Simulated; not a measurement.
**YbAs (Fm-3m): phonons and vibrational spectra**

Task: relax YbAs (Fm-3m), then find its harmonic phonons.

Calculated with an electronic-structure code; DFT PBE+U, scalar-relativistic, plane waves, PAW.

### Step 1. Set-up

It takes space group Fm-3m (No. 225, cubic). Conventional cell: a = 5.698 Å, b = 5.698 Å, c = 5.698 Å, α = 90.00°, β = 90.00°, γ = 90.00°. Nearest to Yb lie 6 As at 2.85 Å. Nearest to As lie 6 Yb at 2.85 Å. Farther neighbours are not listed.

### Step 2. Relaxation

Harmonic phonons are second derivatives at a point where the forces vanish, and they are wanted at zero stress, so atoms and cell are relaxed first.

Contents of input.yaml:

```yaml
crystal:
  lattice:
    - [0.0, 2.849, 2.849]
    - [2.849, 0.0, 2.849]
    - [2.849, 2.849, 0.0]
  atoms:
    - { symbol: Yb, position: [0.0, 0.0, 0.0] }
    - { symbol: As, position: [0.5, 0.5, 0.5] }
kpoints:
  mp_grid: { grid: [12, 12, 12] }
hamiltonian:
  xc: pbe
  hubbard: { sites: [{ species: Yb, l: f, u_eff: 6.0 }] }
scf:
  occupations: { method: gaussian, width: 0.1 }
output:
  forces: true
  stress: true
  eigenvalues: true
  write_density: true
  write_potential: true
  elf: true
  volumetric_format: npy
relax:
  adjacent_minimum: "off"
  f_tol: 0.005
  max_steps: 80
  cell: { stress_tol: 0.05 }
```

The run is started by

```
dft run input.yaml --threads 8 --pin off --max-ram 14336MiB --backend cpu --events-out ev --progress --plain --runs-dir out
```

Numbers of over 12 decimals in the logs are rounded to 6 here.

The program printed:

```text
Yb: projections on atomic orbitals take those of the free atom [Kr 4d10] 4f14 5s2 5p6 5d0 6s2, of charge +0.00 (hamiltonian.pseudopotentials.projection_atoms); the dataset's partial waves leave at most 1.5e-4 of an orbital's norm unspanned inside its sphere
As: projections on atomic orbitals take those of the free atom [Ar] 3d10 4s2 4p3, of charge +0.00 (hamiltonian.pseudopotentials.projection_atoms); the dataset's partial waves leave at most 1.7e-6 of an orbital's norm unspanned inside its sphere
Engine: dft, x86_64-unknown-linux-gnu
Pseudopotentials: kind: paw
Pseudopotential: Yb, paw, valence charge 24, recommended cutoff 420 eV (normal), Yb.paw
Pseudopotential: As, paw, valence charge 15, recommended cutoff 420 eV (normal), As.paw
Functional definition: PBE
  parameter kappa = 0.804
  parameter beta = 0.066725
  exchange = pbe_x(kappa = kappa, mu = beta*pi^2/3)
  correlation = pbe_c(beta = beta)
Crystal: 2 atoms, lattice volume = 46.250 Å³
Basis set: ecut = 420 eV, 893 PW (Γ), exchange–correlation on 54×54×54 points (8 copies of the dense FFT grid, shifted against one another)
Bands: 24, of which v1, the nominal top of the filled ones, is band 20 counted from 1 (19 counted from 0)
Symmetry: 48 space group operations
Space group: Fm-3m (ITA 225), of the structure as read, at distance tolerance 3.6e-5 Å
k-points: 72 of 1728
Non-local potential: Yb, projectors of the file, l = 0: 3, l = 1: 2, l = 2: 2, l = 3: 3
Non-local potential: As, projectors of the file, l = 0: 2, l = 1: 2, l = 2: 3, l = 3: 1
PAW form: soft (Blöchl's): semilocal exchange-correlation on the pseudo side does not see the compensation charge
PAW one-centre angular grid: Yb, 590 points (default); XC on 64 Gauss nodes
PAW one-centre angular grid: As, 590 points (default); XC on 64 Gauss nodes
Initial density: superposition of atomic densities (chi_scale 0.1, normalization cell)
Initial wavefunctions: pseudopotential atomic-orbital guess
Functional: x = pbe(κ = 0.804, μ = 0.219515), c = pbe(β = 0.066725)
iter 1 solved again at ethr=6.71e-4 eV; its pass at ethr=3.10e-3 eV (dr2=2.62e-1 eV) is discarded
SCF iter   1: F=—  HF=-18652.475683 eV  |F-HF|=—  |Δ(HF+E_count)|=         —  Δρ=2.25e-2  dr2=2.60e-1  ethr=6.71e-4  ⟨swp⟩=1.4  Hψ=9693  notcnv=0
preconditioner: auto → Kerker (q_TF=auto, 2.652 Å⁻¹)  [metal: Δε(μ)=0.026 eV  Ē_g=11.568 eV  σ=0.100 eV  W_gap=0.14  n_scr=14 (ndim 8)  ℏωp=28.4 eV  f_vac=0.000  D(μ)=2.16/eV (n_scr^D=14)]
SCF iter   2: F=—  HF=-18652.491544 eV  |F-HF|=—  |Δ(HF+E_count)|=   1.59e-2  Δρ=1.86e-2  dr2=1.87e-1  ethr=6.67e-4  ⟨swp⟩=2.5  Hψ=2941  notcnv=0
SCF iter   3: F=—  HF=-18652.561776 eV  |F-HF|=—  |Δ(HF+E_count)|=   7.02e-2  Δρ=2.97e-2  dr2=3.48e-1  ethr=4.79e-4  ⟨swp⟩=3.1  Hψ=4081  notcnv=0  defer=3  recentre
SCF iter   4: F=—  HF=-18652.474123 eV  |F-HF|=—  |Δ(HF+E_count)|=   8.77e-2  Δρ=1.20e-2  dr2=7.69e-2  ethr=4.79e-4  ⟨swp⟩=2.8  Hψ=3281  notcnv=0  defer=10
SCF iter   5: F=—  HF=-18652.476426 eV  |F-HF|=—  |Δ(HF+E_count)|=   2.30e-3  Δρ=5.66e-3  dr2=1.57e-2  ethr=1.97e-4  ⟨swp⟩=2.2  Hψ=2688  notcnv=0  defer=11
SCF iter   6: F=—  HF=-18652.474709 eV  |F-HF|=—  |Δ(HF+E_count)|=   1.72e-3  Δρ=2.86e-3  dr2=2.72e-3  ethr=4.02e-5  ⟨swp⟩=2.0  Hψ=2484  notcnv=0  defer=11
SCF iter   7: F=—  HF=-18652.476876 eV  |F-HF|=—  |Δ(HF+E_count)|=   2.17e-3  Δρ=4.92e-3  dr2=9.65e-3  ethr=6.99e-6  ⟨swp⟩=2.3  Hψ=2936  notcnv=0  defer=11  recentre
SCF iter   8: F=—  HF=-18652.475846 eV  |F-HF|=—  |Δ(HF+E_count)|=   1.03e-3  Δρ=1.90e-3  dr2=1.55e-3  ethr=6.99e-6  ⟨swp⟩=2.0  Hψ=3008  notcnv=0  defer=12
SCF iter   9: F=—  HF=-18652.475600 eV  |F-HF|=—  |Δ(HF+E_count)|=   2.46e-4  Δρ=1.13e-4  dr2=6.13e-6  ethr=3.98e-6  ⟨swp⟩=2.0  Hψ=2719  notcnv=0  defer=12
SCF iter  10: F=—  HF=-18652.475601 eV  |F-HF|=—  |Δ(HF+E_count)|=   1.39e-6  Δρ=1.07e-4  dr2=3.94e-6  ethr=1.57e-8  ⟨swp⟩=2.9  Hψ=3525  notcnv=0  defer=13
SCF iter  11: F=—  HF=-18652.475602 eV  |F-HF|=—  |Δ(HF+E_count)|=   1.87e-7  Δρ=5.76e-5  dr2=1.40e-6  ethr=1.01e-8  ⟨swp⟩=1.8  Hψ=2413  notcnv=0  defer=13
SCF iter  12: F=-18652.475601 eV  HF=-18652.475601 eV  |F-HF|=2.02e-8  |Δ(HF+E_count)|=   1.07e-7  Δρ=5.77e-6  dr2=1.61e-8  ethr=2.56e-10  ⟨swp⟩=9.6  Hψ=14299  notcnv=0
SCF 1 converged in 12 iterations: F = -18652.475601 eV  dr2 = 1.61e-8
  greatest PAW one-centre occupation: 0.999 electrons in one spin orbital (limit 2), on the As atom at site 1 (counted from 0), in its partial waves of l = 2
relax step   1: F+E_penalty+E_count = -18652.47560145 eV  Δ(F+E_penalty+E_count) = +0.000e0 eV  max|allowed force component| = 9.598e-30 eV/Å  Δτ_max = 0.0000 Å  P = +6.528 GPa  Ω = 46.250 Å³  (12 SCF iters, dr2 threshold 1.00e-7 eV, accepted)
Crystal: 2 atoms, lattice volume = 53.227 Å³
Basis set: ecut = 420 eV, 1037 PW (Γ), exchange–correlation on 54×54×54 points (8 copies of the dense FFT grid, shifted against one another)
Initial density: handed on by an earlier stage of this run
Initial wavefunctions: those handed on with the density
iter 1 solved again at ethr=2.36e-4 eV; its pass at ethr=3.10e-3 eV (dr2=9.21e-2 eV) is discarded
SCF iter   1: F=—  HF=-18652.585501 eV  |F-HF|=—  |Δ(HF+E_count)|=         —  Δρ=1.59e-2  dr2=9.33e-2  ethr=2.36e-4  ⟨swp⟩=1.9  Hψ=13555  notcnv=0
preconditioner: auto → Kerker (q_TF=auto, 2.590 Å⁻¹)  [metal: Δε(μ)=0.032 eV  Ē_g=11.311 eV  σ=0.100 eV  W_gap=0.18  n_scr=14 (ndim 8)  ℏωp=26.4 eV  f_vac=0.009  D(μ)=2.39/eV (n_scr^D=14)]
SCF iter   2: F=—  HF=-18652.629821 eV  |F-HF|=—  |Δ(HF+E_count)|=   4.43e-2  Δρ=2.42e-2  dr2=2.98e-1  ethr=2.36e-4  ⟨swp⟩=3.0  Hψ=4436  notcnv=0  recentre
SCF iter   3: F=—  HF=-18652.569129 eV  |F-HF|=—  |Δ(HF+E_count)|=   6.07e-2  Δρ=6.96e-3  dr2=1.73e-2  ethr=2.36e-4  ⟨swp⟩=3.0  Hψ=4583  notcnv=0  defer=8
SCF iter   4: F=—  HF=-18652.566880 eV  |F-HF|=—  |Δ(HF+E_count)|=   2.25e-3  Δρ=1.92e-3  dr2=2.21e-3  ethr=4.43e-5  ⟨swp⟩=3.4  Hψ=4245  notcnv=0  defer=8
SCF iter   5: F=—  HF=-18652.566684 eV  |F-HF|=—  |Δ(HF+E_count)|=   1.96e-4  Δρ=1.85e-3  dr2=1.77e-3  ethr=5.68e-6  ⟨swp⟩=2.0  Hψ=2581  notcnv=0  defer=8
SCF iter   6: F=—  HF=-18652.566634 eV  |F-HF|=—  |Δ(HF+E_count)|=   4.99e-5  Δρ=9.68e-4  dr2=5.35e-4  ethr=4.55e-6  ⟨swp⟩=2.1  Hψ=2696  notcnv=0  defer=8
SCF iter   7: F=—  HF=-18652.566571 eV  |F-HF|=—  |Δ(HF+E_count)|=   6.27e-5  Δρ=3.27e-4  dr2=6.19e-5  ethr=1.37e-6  ⟨swp⟩=2.2  Hψ=2974  notcnv=0  defer=8
SCF iter   8: F=—  HF=-18652.566566 eV  |F-HF|=—  |Δ(HF+E_count)|=   5.68e-6  Δρ=5.18e-5  dr2=1.91e-6  ethr=1.59e-7  ⟨swp⟩=2.8  Hψ=3722  notcnv=0  defer=8
[...]
Crystal: 2 atoms, lattice volume = 51.894 Å³
Basis set: ecut = 420 eV, 965 PW (Γ), exchange–correlation on 54×54×54 points (8 copies of the dense FFT grid, shifted against one another)
iter 1 solved again at ethr=6.76e-6 eV; its pass at ethr=3.10e-3 eV (dr2=2.64e-3 eV) is discarded
SCF iter   1: F=—  HF=-18652.573939 eV  |F-HF|=—  |Δ(HF+E_count)|=         —  Δρ=2.70e-3  dr2=2.55e-3  ethr=6.76e-6  ⟨swp⟩=2.8  Hψ=11792  notcnv=0
preconditioner: auto → Kerker (q_TF=auto, 2.601 Å⁻¹)  [metal: Δε(μ)=0.004 eV  Ē_g=11.191 eV  σ=0.100 eV  W_gap=0.02  n_scr=14 (ndim 8)  ℏωp=26.8 eV  f_vac=0.000  D(μ)=2.49/eV (n_scr^D=14)]
SCF iter   2: F=—  HF=-18652.575445 eV  |F-HF|=—  |Δ(HF+E_count)|=   1.51e-3  Δρ=3.65e-3  dr2=6.50e-3  ethr=6.54e-6  ⟨swp⟩=3.0  Hψ=3702  notcnv=0  recentre
SCF iter   3: F=—  HF=-18652.573552 eV  |F-HF|=—  |Δ(HF+E_count)|=   1.89e-3  Δρ=7.84e-4  dr2=1.89e-4  ethr=6.54e-6  ⟨swp⟩=3.0  Hψ=3346  notcnv=0
SCF iter   4: F=—  HF=-18652.573529 eV  |F-HF|=—  |Δ(HF+E_count)|=   2.31e-5  Δρ=1.28e-4  dr2=9.03e-6  ethr=4.85e-7  ⟨swp⟩=2.5  Hψ=3839  notcnv=0  defer=1
SCF iter   5: F=—  HF=-18652.573533 eV  |F-HF|=—  |Δ(HF+E_count)|=   4.69e-6  Δρ=1.51e-4  dr2=1.23e-5  ethr=2.32e-8  ⟨swp⟩=3.1  Hψ=4256  notcnv=0  defer=1
SCF iter   6: F=—  HF=-18652.573532 eV  |F-HF|=—  |Δ(HF+E_count)|=   8.49e-7  Δρ=4.80e-5  dr2=1.57e-6  ethr=2.32e-8  ⟨swp⟩=2.2  Hψ=3057  notcnv=0  defer=1
SCF iter   7: F=—  HF=-18652.573533 eV  |F-HF|=—  |Δ(HF+E_count)|=   1.38e-7  Δρ=2.40e-5  dr2=2.70e-7  ethr=4.03e-9  ⟨swp⟩=2.8  Hψ=3295  notcnv=0  defer=1
SCF iter   8: F=-18652.573533 eV  HF=-18652.573533 eV  |F-HF|=2.57e-8  |Δ(HF+E_count)|=   1.26e-7  Δρ=6.12e-6  dr2=2.98e-8  ethr=5.13e-10  ⟨swp⟩=12.4  Hψ=16521  notcnv=0
SCF 3 converged in 8 iterations: F = -18652.573533 eV  dr2 = 2.98e-8
relax step   3: F+E_penalty+E_count = -18652.57353265 eV  Δ(F+E_penalty+E_count) = -6.967e-3 eV  max|allowed force component| = 2.695e-30 eV/Å  Δτ_max = 0.0000 Å  P = -0.235 GPa  Ω = 51.894 Å³  energy of the carried Pulay correction = -1.447e-3 eV  (8 SCF iters, dr2 threshold 2.00e-7 eV, accepted)
[...]
relax step   4: F+E_penalty+E_count = -18652.57378413 eV  Δ(F+E_penalty+E_count) = -2.515e-4 eV  max|allowed force component| = 1.643e-30 eV/Å  Δτ_max = 0.0000 Å  P = -0.013 GPa  Ω = 51.648 Å³  energy of the carried Pulay correction = -1.388e-3 eV  (6 SCF iters, dr2 threshold 1.38e-7 eV, accepted)
Basis set: ecut = 420 eV, 965 PW (Γ), exchange–correlation on 60×60×60 points (8 copies of the dense FFT grid, shifted against one another)
Initial wavefunctions: pseudopotential atomic-orbital guess (no wavefunctions were taken with the density)
iter 1 solved again at ethr=1.06e-7 eV; its pass at ethr=3.10e-3 eV (dr2=4.13e-5 eV) is discarded
SCF iter   1: F=—  HF=-18652.575585 eV  |F-HF|=—  |Δ(HF+E_count)|=         —  Δρ=1.62e-4  dr2=2.00e-6  ethr=1.06e-7  ⟨swp⟩=4.9  Hψ=14073  notcnv=0
preconditioner: auto → Kerker (q_TF=auto, 2.604 Å⁻¹)  [metal: Δε(μ)=0.004 eV  Ē_g=11.226 eV  σ=0.100 eV  W_gap=0.02  n_scr=14 (ndim 8)  ℏωp=26.8 eV  f_vac=0.000  D(μ)=2.47/eV (n_scr^D=14)]
SCF iter   2: F=—  HF=-18652.575604 eV  |F-HF|=—  |Δ(HF+E_count)|=   1.87e-5  Δρ=4.02e-4  dr2=7.47e-5  ethr=5.12e-9  ⟨swp⟩=3.0  Hψ=4147  notcnv=0
SCF iter   3: F=—  HF=-18652.575597 eV  |F-HF|=—  |Δ(HF+E_count)|=   6.07e-6  Δρ=9.67e-5  dr2=1.55e-6  ethr=5.12e-9  ⟨swp⟩=3.0  Hψ=3777  notcnv=0
SCF iter   4: F=—  HF=-18652.575596 eV  |F-HF|=—  |Δ(HF+E_count)|=   1.36e-6  Δρ=2.61e-5  dr2=1.38e-7  ethr=3.98e-9  ⟨swp⟩=2.4  Hψ=3240  notcnv=0
SCF iter   5: F=—  HF=-18652.575596 eV  |F-HF|=—  |Δ(HF+E_count)|=   1.14e-7  Δρ=1.58e-5  dr2=5.91e-8  ethr=3.53e-10  ⟨swp⟩=2.3  Hψ=3234  notcnv=0
SCF iter   6: F=—  HF=-18652.575596 eV  |F-HF|=—  |Δ(HF+E_count)|=   1.07e-7  Δρ=5.16e-6  dr2=8.78e-9  ethr=1.52e-10  ⟨swp⟩=2.0  Hψ=3119  notcnv=0
SCF iter   7: F=—  HF=-18652.575596 eV  |F-HF|=—  |Δ(HF+E_count)|=   2.02e-9  Δρ=1.23e-6  dr2=1.34e-9  ethr=2.25e-11  ⟨swp⟩=2.0  Hψ=3104  notcnv=0
SCF iter   8: F=—  HF=-18652.575596 eV  |F-HF|=—  |Δ(HF+E_count)|=  5.09e-11  Δρ=2.53e-7  dr2=4.95e-11  ethr=3.44e-12  ⟨swp⟩=2.1  Hψ=3039  notcnv=0
SCF iter   9: F=-18652.575596 eV  HF=-18652.575596 eV  |F-HF|=0.00e0  |Δ(HF+E_count)|=  1.46e-11  Δρ=7.03e-8  dr2=2.67e-12  ethr=1.00e-12  ⟨swp⟩=7.3  Hψ=10132  notcnv=0
SCF 5 converged in 9 iterations: F = -18652.575596 eV  dr2 = 2.67e-12
relax step   5: F+E_penalty+E_count = -18652.57559612 eV  Δ(F+E_penalty+E_count) = -1.812e-3 eV  max|allowed force component| = 3.418e-30 eV/Å  Δτ_max = 0.0000 Å  P = +0.011 GPa  Ω = 51.648 Å³  stress off target by 1.13e-2 GPa  SCF on the basis re-selected at this cell (its energy is not comparable with the rows above)  (9 SCF iters)
basis re-selected at this cell: Δ(F+E_penalty+E_count) = -1.812e-3 eV, ΔP = +0.024 GPa vs the last step (what re-selecting the basis moved, of the pressure what is left beyond the Pulay correction that the steps carried, after the strain that the cell walked since its last selection, with what the two solves' SCF thresholds leave and, on support functions, any second-order correction that the steps lacked; it is no measure of the basis error at this ecutwfc). The dense FFT grid was sized anew with the basis: this SCF ran on 30×30×30 points, the steps before it on 27×27×27, so part of this shift can come from that change (see relax.cell in the input reference). [rest of the remark cut]
SCF converged after 9 iterations
Free energy (F): -18652.575596 eV
Harris-Foulkes:  -18652.575596 eV  (|F-HF|=0.00e0)
Internal energy: -18652.563272 eV  (E = F + TS)
E sigma→0 (E₀):  -18652.569434 eV
Entropy (-TS):   -0.012324 eV (-6.162 meV/atom)
Fermi energy:    10.333463 eV
--- Per-component energies (eV) ---
  E_band       = -208.859276
  E_kinetic    = 459.316583
  E_local      = -7692.247024  (includes V_loc(G=0)·N_el)
  E_nonlocal   = -117.465379
  E_hartree    = 3560.213728
  E_xc         = -243.316093
  E_vxc        = -283.689575  (∫ρ·V_xc dr)
  E_hubbard    = 0.470015  (on-site DFT+U / exact-exchange correction)
  E_vhub       = -40.581979  (the Hubbard potential's part of the band-sum identity)
  E_paw        = -9191.192889  (= ΣΔE_a)
  E_vpaw       = 345.380730  (= ΣTr[D̂ρ^β])
  E_aug_tail   = 0.000010  (compensation charges beyond the density's cutoff)
  E_ewald      = -5428.342224
  E_smearing   = -0.012324  (= −TS)
  E_closure    = 0.000000  (closes the sum)
  Σ components = -18652.575596   (vs F -18652.575596, Δ=0.00e0)
--- Forces (eV/Å), atoms counted from 1 ---
  atom   1  Yb    -0.00000000     0.00000000     0.00000000
  atom   2  As     0.00000000    -0.00000000     0.00000000
  max |Σ_I F_I| component: 3.68e-30 eV/Å
--- Stress (GPa, compression-positive) ---
        0.011310       0.000000      -0.000000
       -0.000000       0.011310      -0.000000
       -0.000000      -0.000000       0.011310
  P = ⅓ Tr σ = 0.0113 GPa (0.113 kbar)
--- Band table (eV; the first three rows and the last of 72) ---
  k-point 0: bands = [... 16 lower, 9.2466, 11.8221, 11.8221, 11.8221, 13.9139, 13.9139, 13.9139, 14.1036]
  k-point 1: bands = [... 16 lower, 9.2468, 11.2058, 11.5690, 11.5690, 13.9465, 14.0680, 14.0680, 14.7615]
  k-point 2: bands = [... 16 lower, 9.2473, 10.2409, 11.0539, 11.0539, 13.9722, 14.4308, 14.4308, 16.0016]
  k-point 71: bands = [... 16 lower, 9.3016, 9.3210, 9.3210, 9.5720, 15.0843, 15.0843, 15.4416, 17.5761]
Occupation matrices written to <dir>
--- Relaxed structure (4 steps of the walk, 4 accepted, 1 SCFs on fresh bases) ---
  F+E_penalty+E_count = -18652.57559612 eV   max|allowed force component| = 3.418e-30 eV/Å   (the final SCF, on the basis selected at the relaxed cell)
  cell:  # Å, volume = 51.6483 Å³
    - [0, 2.955801, 2.955801]
    - [2.955801, 0, 2.955801]
    - [2.955801, 2.955801, 0]
  atoms:
    - { symbol: Yb, position: [0, 0, 0] }
    - { symbol: As, position: [0.500000, 0.500000, 0.500000] }
```

Wall time 4.5 s (8 threads of Intel Xeon Platinum 8488C (Sapphire Rapids), shared host); peak memory 0.6 GiB.

The steps of the relaxation:

| step | energy less that of the first step (eV) | largest force component (eV/Å) | pressure (GPa) | volume (Å³) |
| --- | --- | --- | --- | --- |
| 1 | 0.0000 | 0.0000 | 6.53 | 46.25 |
| 2 | -0.0910 | 0.0000 | -1.34 | 53.23 |
| 3 | -0.0979 | 0.0000 | -0.23 | 51.89 |
| 4 | -0.0982 | 0.0000 | -0.01 | 51.65 |
| 5* | -0.1000 | 0.0000 | 0.01 | 51.65 |

Relaxation steps marked * repeat the geometry before them on a plane-wave basis chosen anew for their cell, so energy and pressure can jump there.

Forces are held to the 48 operations that the run works with; a distortion that breaks them can't arise in this run.

| conventional cell, symmetrised | before | after | change |
| --- | --- | --- | --- |
| a (Å) | 5.698 | 5.912 | +3.7 % |
| b (Å) | 5.698 | 5.912 | +3.7 % |
| c (Å) | 5.698 | 5.912 | +3.7 % |
| volume (Å³/atom) | 23.12 | 25.82 | +11.7 % |

Final coordinates:

```
Yb As
1.0
     0.00000    2.95580    2.95580
     2.95580    0.00000    2.95580
     2.95580    2.95580    0.00000
Yb As
1 1
Direct
  0.00000 0.00000 0.00000
  0.50000 0.50000 0.50000
```

Numbers from this step:

* pressure: 0.01131 GPa
* volume per atom: 25.82 Å³
* gap on the k-mesh: 0 eV

ELF in the ac plane of the conventional cell at fractional y = 0.000, with atoms of Yb and As within 0.2 Å of it. It is the smooth field of the valence electrons, not physical close to the nuclei.

Ten even steps from '0' (0.07) to '9' (0.77), each cell a mean:
```
9961587325871389
9720488768871158
3200378888851013
2111134555421111
7763100110002577
8886102664104888
4687127998405885
2487239989615862
2587138999615873
6887115897204887
8885101332003788
5542111121111345
1000257777631001
6410488888861026
9840588546871279
8961586224872399
```
Columns run along a (5.9 Å), rows up along c (5.9 Å), edges of the conventional cell, whose origin can differ from the input's. Atoms in or near the plane, at fractional coordinates: Yb at (0.00, 0.00), Yb at (0.50, 0.50), As at (0.50, 0.00), As at (0.00, 0.50).

Valence density in the ac plane of the conventional cell at fractional y = 0.000, with atoms of Yb and As within 0.2 Å of it. It is the smooth field of the valence electrons, not physical close to the nuclei.

Ten steps, logarithmic in the rise over the least value, from '_' (0 e/Å³) to '@' (33 e/Å³), each cell a mean:
```
@@##--..__..==##%%**::..__::++%%
**==..____..::====--..____..--++
::..________........________..::
________________________________
..____________....____________..
::::..______..--==::..______..::
**==::____..==####**::____..--**
@@**::..__::**@@@@##==..__..==%%
%%**::..__::++%%@@##--..__..==##
==--..____..--++**==..____..::==
....________..::::..________....
________________________________
..____________....____________..
==::..______..::::::..______..--
##**::____..--****==::____..==##
@@##==..__..==%%@@**::..__::**@@
```
Columns run along a (5.9 Å), rows up along c (5.9 Å), edges of the conventional cell, whose origin can differ from the input's. Atoms in or near the plane, at fractional coordinates: Yb at (0.00, 0.00), Yb at (0.50, 0.50), As at (0.50, 0.00), As at (0.00, 0.50).

Electrostatic potential energy in the ac plane of the conventional cell at fractional y = 0.000, with atoms of Yb and As within 0.2 Å of it. With pseudopotentials it is smooth inside the atoms' cores, unlike the true potential.

Values in eV, 16 rows by 16 columns, each cell a mean:
```
-49 -36 -13   6  10   3  -3  17  21   6  -2   9   9  -2 -26 -46
-29 -19  -2   9  12   9  -2  -3  -1  -4   4  11  11   4 -11 -26
 -4   1   8  12  13  12   9   3   2   6  11  13  12  10   4  -2
  9  10  12  13  14  13  12  10  10  11  13  14  14  12  11   9
  8  10  12  14  13  12   9   6   5   8  10  13  14  13  11   9
 -3   1   9  12  12   8  -2 -13 -15  -7   4  10  13  11   4  -2
 10  -2   1  10  10   1 -19 -36 -40 -27  -7   8  11   6  -4   6
 23  10  -3   8   9  -4 -29 -49 -50 -40 -15   5  10   2  -1  21
 21   6  -2   9   9  -2 -26 -46 -49 -36 -13   6  10   3  -3  17
 -1  -4   4  11  11   4 -11 -26 -29 -19  -2   9  12   9  -2  -3
  2   6  11  13  12  10   4  -2  -4   1   8  12  13  12   9   3
 10  11  13  14  14  12  11   9   9  10  12  13  14  13  12  10
  5   8  10  13  14  13  11   9   8  10  12  14  13  12   9   6
-15  -7   4  10  13  11   4  -2  -3   1   9  12  12   8  -2 -13
-40 -27  -7   8  11   6  -4   6  10  -2   1  10  10   1 -19 -36
-50 -40 -15   5  10   2  -1  21  23  10  -3   8   9  -4 -29 -49
```
Columns run along a (5.9 Å; values clipped at the 3rd and 97th percentile), rows up along c (5.9 Å), edges of the conventional cell, whose origin can differ from the input's. Atoms in or near the plane, at fractional coordinates: Yb at (0.00, 0.00), Yb at (0.50, 0.50), As at (0.50, 0.00), As at (0.00, 0.50).

In this step the volume went from 23.12 to 25.82 Å³/atom.

(Part 1 of 2 ends here.)

[Logs are printed without paths, hosts, clocks, repeated set-up lines and the standing remarks that a program may print on its own settings, such as how far it seeks lower states.]

[Hosts, paths, dates, database ids (printed as entryN), source tags and the programs' standing remarks are cut or masked in the printed files.]
